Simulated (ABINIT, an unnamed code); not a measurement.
**RbCl (Pm-3m): response to strain, field and displacements**

How stiff is RbCl (Pm-3m), and how do its ions respond?

Calculated with ABINIT 10.8.3; DFT LDA, scalar-relativistic, plane waves, PseudoDojo norm-conserving pseudopotentials.

This is a report of a sequence of runs, with most program output left out.

## (1) Starting point

The structure is cubic, space group Pm-3m (No. 221). The conventional cell has a = 3.785 Å, b = 3.785 Å, c = 3.785 Å, α = 90.00°, β = 90.00°, γ = 90.00°. Nearest to Rb lie 8 Cl at 3.28 Å. Cl has 8 Rb at 3.28 Å nearest. Farther neighbours and most contacts between anions are not listed.

Structure file:

```cif
data_structure
_symmetry_space_group_name_H-M 'Pm-3m'
_symmetry_Int_Tables_number 221
_cell_length_a 3.7854
_cell_length_b 3.7854
_cell_length_c 3.7854
_cell_angle_alpha 90.000
_cell_angle_beta 90.000
_cell_angle_gamma 90.000
_cell_volume 54.24
loop_
_atom_site_label
_atom_site_type_symbol
_atom_site_symmetry_multiplicity
_atom_site_Wyckoff_symbol
_atom_site_fract_x
_atom_site_fract_y
_atom_site_fract_z
_atom_site_occupancy
Rb1 Rb 1 a 0.00000 0.00000 0.00000 1
Cl1 Cl 1 b 0.50000 0.50000 0.50000 1
```

## (2) Relaxation

The harmonic expansion starts where the forces on the atoms vanish, and stress shifts the frequencies, so cell and atoms are relaxed with tight thresholds.

The starting cell comes from a relaxation made beforehand in the unnamed code (LDA, PseudoDojo NC).

relax.abi reads:

```
# relaxation
ionmov 2
optcell 2
dilatmx 1.08
ntime 40
tolmxf 1.0d-05
tolvrs 1.0d-14
prtwf 0
prtden 0
chksymtnons 0

# basis, mesh and filling
ecut 24.0
ecutsm 0.5
ngkpt 6 6 6
nshiftk 1
shiftk 0.0 0.0 0.0
istwfk *1
occopt 1
nband 8
nstep 100
diemac 9.0
prtebands 0
prtgsr 0
useylm 1

# cell and atoms
acell 7.153432472 7.153432472 7.153432472
rprim 
    1.0 0.0 0.0
    0.0 1.0 0.0
    0.0 0.0 1.0
ntypat 2
znucl 37 17
natom 2
typat 1 2
xred 
    0.0 0.0 0.0
    0.5 0.5 0.5
pp_dirpath "./pseudo"
pseudos "Rb.upf, Cl.upf"
```

On the command line:

```console
OMP_NUM_THREADS=1 mpirun -n 2 abinit relax.abi > relax.log
```

Little changed from the start: no atom moved by 0.005 Å and no cell edge by 0.1 %.

Read from the output:

| Quantity | Value |
| --- | --- |
| volume per atom | 27.12 Å³ |
| pressure | 0.002729 GPa |

## (3) Ground state

The response is built on these wavefunctions, so the potential is converged far more tightly than an energy would need. The mesh is shifted off Γ, since shifted meshes converge sums over the zone faster. ecutsm smooths the kinetic energy at the cutoff, which the strain response needs since the basis changes with the cell.

gs.abi reads:

```
# ground state
tolvrs 1.0d-16
prtden 1
prtwf 1

# basis, mesh and filling
ecut 24.0
ecutsm 0.5
ngkpt 6 6 6
nshiftk 1
shiftk 0.5 0.5 0.5
istwfk *1
occopt 1
nband 8
nstep 100
diemac 9.0
prtebands 0
prtgsr 0
useylm 1

# cell and atoms
acell 7.153432472 7.153432472 7.153432472
rprim 
    1.0 0.0 0.0
    0.0 1.0 0.0
    0.0 0.0 1.0
ntypat 2
znucl 37 17
natom 2
typat 1 2
xred 
    0.0 0.0 0.0
    0.5 0.5 0.5
pp_dirpath "./pseudo"
pseudos "Rb.upf, Cl.upf"
```

On the command line:

```console
OMP_NUM_THREADS=1 mpirun -n 2 abinit gs.abi > gs.log
```

This step gave:

| Property | Result |
| --- | --- |
| pressure | -0.003854 GPa |

The cell stands at -0.0039 GPa, close enough for phonons.

## (4) Empty bands

Empty bands on the ground state's density check that the gap assumed so far is there in this cell.

gap.abi reads:

```
# empty bands on the ground state's density
iscf -2
getden_filepath "gso_DEN"
tolwfr 1.0d-12
nbdbuf 2
prtwf 0

# basis, mesh and filling
ecut 24.0
ecutsm 0.5
ngkpt 6 6 6
nshiftk 1
shiftk 0.0 0.0 0.0
istwfk *1
occopt 1
nband 12
nstep 100
diemac 9.0
prtebands 0
prtgsr 0
useylm 1

# cell and atoms
acell 7.153432472 7.153432472 7.153432472
rprim 
    1.0 0.0 0.0
    0.0 1.0 0.0
    0.0 0.0 1.0
ntypat 2
znucl 37 17
natom 2
typat 1 2
xred 
    0.0 0.0 0.0
    0.5 0.5 0.5
pp_dirpath "./pseudo"
pseudos "Rb.upf, Cl.upf"
```

On the command line:

```console
OMP_NUM_THREADS=1 mpirun -n 2 abinit gap.abi > gap.log
```

Numbers from this step:

```
gap on the k-mesh : 5.098 eV
```

In this cell the gap on the mesh is 5.1 eV, indirect (smallest direct 5.2 eV), so fixed occupations hold.

## (5) Linear response at Γ

The derivative of the wavefunctions by k comes first, since the response to a field is built on it; then the field and the displacements that symmetry doesn't supply are solved at q = 0. Strain perturbations add the elastic tensor; with an inversion centre the piezoelectric one vanishes.

It reads the wavefunctions written in step 3.

dfpt_gamma.abi reads:

```
ndtset 2

# common to the responses
getwfk_filepath "gso_WFK"
kptopt 2
nqpt 1
qpt 0.0 0.0 0.0
asr 0
chneut 0

# d/dk
rfelfd1 2
rfdir1 1 1 1
iscf1 -3
tolwfr1 1.0d-20

# displacements, field, strain
rfphon2 1
rfatpol2 1 2
rfdir2 1 1 1
rfelfd2 3
getddk2 1
rfstrs2 3
tolvrs2 1.0d-10
prtwf2 0

# basis, mesh and filling
ecut 24.0
ecutsm 0.5
ngkpt 6 6 6
nshiftk 1
shiftk 0.5 0.5 0.5
istwfk *1
occopt 1
nband 8
nstep 100
diemac 9.0
prtebands 0
prtgsr 0
useylm 1

# cell and atoms
acell 7.153432472 7.153432472 7.153432472
rprim 
    1.0 0.0 0.0
    0.0 1.0 0.0
    0.0 0.0 1.0
ntypat 2
znucl 37 17
natom 2
typat 1 2
xred 
    0.0 0.0 0.0
    0.5 0.5 0.5
pp_dirpath "./pseudo"
pseudos "Rb.upf, Cl.upf"
```

On the command line:

```console
OMP_NUM_THREADS=1 mpirun -n 2 abinit dfpt_gamma.abi > dfpt_gamma.log
```

Numbers from this step:

```yaml
miss_of_the_charge_sum_rule: 0.001148 e
largest_acoustic_frequency_at_the_zone_centre_before_the_sum_rule: -0.53 cm⁻¹
highest_optical_zone_centre_mode_no_lo_to_term: 120.1 cm⁻¹
lowest_optical_zone_centre_mode: 120.1 cm⁻¹
mean_high_frequency_dielectric_constant: 2.902
largest_born_charge_in_size_third_of_the_trace: 1.234 e
```

Born charge (rows field, columns displacement), before the sum rule (e), principal values of the symmetric part by kind of site:

```tsv
atom	atoms with these values	low	middle	high	mean
Rb1	1	1.23	1.23	1.23	1.23
Cl2	1	-1.23	-1.23	-1.23	-1.23
```

In full for Rb1:

```
1.23 0.00 0.00
0.00 1.23 0.00
0.00 0.00 1.23
```

High-frequency dielectric tensor:

```
2.90 0.00 0.00
0.00 2.90 0.00
0.00 0.00 2.90
```

The acoustic modes at Γ come out as far as 0.5 cm⁻¹ from zero, where they should vanish, a small numerical error; the Born charges miss their sum rule by 0.0011 e, which is good.

## (6) Modes with the sum rule

anaddb reads the merged derivatives, imposes the acoustic sum rule and charge neutrality, and adds the LO-TO term along chosen directions. Relaxed-ion constants follow from the clamped ones, the internal strain and the force constants.

anaddb.abi reads:

```
ddb_filepath "gamma_DDB"
output_file "anaddb.abo"
outdata_prefix "anaddb"
asr 1
chneut 1
enunit 2
eivec 1
nph1l 1
qph1l 0.0 0.0 0.0 1.0
dieflag 3
nph2l 3
qph2l 
    1.0 0.0 0.0 0.0
    0.0 0.0 1.0 0.0
    1.0 1.0 1.0 0.0
elaflag 3
instrflag 1
```

mrgddb.in reads:

```
gamma_DDB
merged
2
dfpt_gammao_DS2_DDB
gso_DDB
```

On the command line:

```console
mrgddb < mrgddb.in > mrgddb.log
OMP_NUM_THREADS=1 anaddb anaddb.abi > anaddb.log
```

This step gave:

| Item | Value |
| --- | --- |
| mean static dielectric constant | 6.722 |
| highest mode moved by the LO-TO term | 182.8 cm⁻¹ |

No LO-TO term; unit eigenvectors of the mass-weighted matrix, from anaddb's displacements. The modes at Γ (shares of kinetic energy by element, %):

```tsv
mode	frequency (cm⁻¹)	symmetry	Rb %	Cl %
1	0.0	acoustic	71	29
2	0.0	acoustic	71	29
3	0.0	acoustic	71	29
4	120.1	T1u	29	71
5	120.1	T1u	29	71
6	120.1	T1u	29	71
```

Displacements in mode 4 (120.1 cm⁻¹), the largest set to 1:
```
Rb1  0.00  0.00 -0.41
Cl2  0.00  0.00  1.00
```

Trace of the oscillator strength, degenerate modes summed. Lines of the infrared spectrum (strongest = 100):

```tsv
position (cm⁻¹)	lines merged	IR intensity, relative
120	3	100
```

Static dielectric tensor (ions relaxed, fixed cell):

```
6.72 0.00 0.00
0.00 6.72 0.00
0.00 0.00 6.72
```

C, clamped ions (GPa):

```
52.86 14.18 14.18  0.00  0.00  0.00
14.18 52.86 14.18  0.00  0.00  0.00
14.18 14.18 52.86  0.00  0.00  0.00
 0.00  0.00  0.00 13.47  0.00  0.00
 0.00  0.00  0.00  0.00 13.47  0.00
 0.00  0.00  0.00  0.00  0.00 13.47
```

C, relaxed ions (GPa):

```
52.86 14.18 14.18  0.00  0.00  0.00
14.18 52.86 14.18  0.00  0.00  0.00
14.18 14.18 52.86  0.00  0.00  0.00
 0.00  0.00  0.00 13.47  0.00  0.00
 0.00  0.00  0.00  0.00 13.47  0.00
 0.00  0.00  0.00  0.00  0.00 13.47
```

The rule moves no optical mode by more than 0.1 cm⁻¹.

## (7) Sum rules set otherwise (asr 0)

Without the rule the raw error of the acoustic modes shows.

Edit anaddb.abi of step 6 so:

```diff
@@ -3,4 +3,4 @@
 outdata_prefix "anaddb"
-asr 1
-chneut 1
+asr 0
+chneut 0
 enunit 2
```

mrgddb.in is that of step 6.

Read from the output:

- mean static dielectric constant: 6.721

Zone-centre frequencies as printed; negative means imaginary. Modes:

```tsv
mode	frequency (cm⁻¹)
1	-0.53
2	-0.53
3	-0.53
4	120.1
5	120.1
6	120.1
```

## (8) Finite strains in the unnamed code

Finite strains of the cell give the same constants by another road.

This step: DFT LDA, scalar-relativistic, plane waves, PseudoDojo norm-conserving pseudopotentials (unnamed code).

input.yaml reads:

```yaml
crystal:
  lattice:
    - [3.7854334439, 0.0, 0.0]
    - [0.0, 3.7854334439, 0.0]
    - [0.0, 0.0, 3.7854334439]
  atoms:
    - { symbol: Rb, position: [0.0, 0.0, 0.0] }
    - { symbol: Cl, position: [0.5, 0.5, 0.5] }
kpoints:
  mp_grid: { grid: [6, 6, 6] }
hamiltonian:
  xc: lda
  pseudopotentials: { kind: nc, accuracy: standard }
scf:
  occupations: { method: fixed }
output:
  forces: true
  stress: true
  eigenvalues: true
basis:
  ecutwfc: 653.073
elastic:
  mode: relaxed_ion
```

On the command line:

```console
dft run input.yaml --threads 2 --pin off --max-ram 4096MiB --backend cpu --events-out ev --progress --plain --runs-dir out
```

The job ended after 17 s (2 threads; peak memory 0.31 GiB).

Numbers from this step:

- pressure: 8.15e-6 GPa

The Voigt bulk modulus by finite strains is 26.87 GPa.

## (9) The two compared

The two runs side by side. Further quantities:

```tsv
quantity	ABINIT	unnamed code
C11 (GPa)	52.86	52.53
C12 (GPa)	14.18	14.04
C13 (GPa)	14.18	14.04
C22 (GPa)	52.86	52.53
C23 (GPa)	14.18	14.04
C33 (GPa)	52.86	52.53
C44 (GPa)	13.47	13.33
C55 (GPa)	13.47	13.33
C66 (GPa)	13.47	13.33
```

## (10) Summary of results

```
space group after relaxation                                           : Pm-3m
volume per atom                                                        : 27.1 Å³
highest optical zone-centre mode (no LO-TO term)                       : 120.1 cm⁻¹
highest mode moved by the LO-TO term                                   : 182.8 cm⁻¹
mean high-frequency dielectric constant                                : 2.90
largest Born charge in size (third of the trace)                       : 1.23 e
mean static dielectric constant                                        : 6.72
C11, C33, C44, C12 (relaxed ions)                                      : 52.86, 52.86, 13.47, 14.18 GPa
imaginary optical modes at the zone centre (no q mesh in this session) : none
```

What this shows: RbCl (Pm-3m) has a bulk modulus of 27.07 GPa (Voigt mean, relaxed ions). With an inversion centre the piezoelectric tensor vanishes by symmetry. At the LDA level the optical modes of RbCl (Pm-3m) at the zone centre (no LO-TO term) lie at 120 cm⁻¹. Along the directions run, the highest mode that the macroscopic field moves lies at 183 cm⁻¹. Lattice motion raises the mean dielectric constant from 2.902 to 6.722. Clamped and relaxed constants agree within 0.5 GPa. Strain response and finite strains agree within 0.6 % of the largest constant. The Born charge of Rb is 1.234 e against a formal charge of +1, somewhat above it. The Lyddane-Sachs-Teller relation holds: (ωLO/ωTO)² is 2.32 and ε₀/ε∞ is 2.32. These are harmonic frequencies at zero temperature: anharmonic shifts and linewidths and thermal expansion are left out. The unnamed code warns that the cutoff lies 14 % under the one recommended for these files. The structure comes from a database by way of an earlier relaxation and need not be the phase that is stable at ambient conditions.

[Host names and launcher messages were left out of these logs when they were recorded.]

[Logs are printed without paths, hosts, clocks, repeated set-up lines and the standing remarks that a program may print on its own settings, such as how far it seeks lower states.]

[Hosts, paths, dates, database ids (printed as entryN), source tags and the programs' standing remarks are cut or masked in the printed files.]
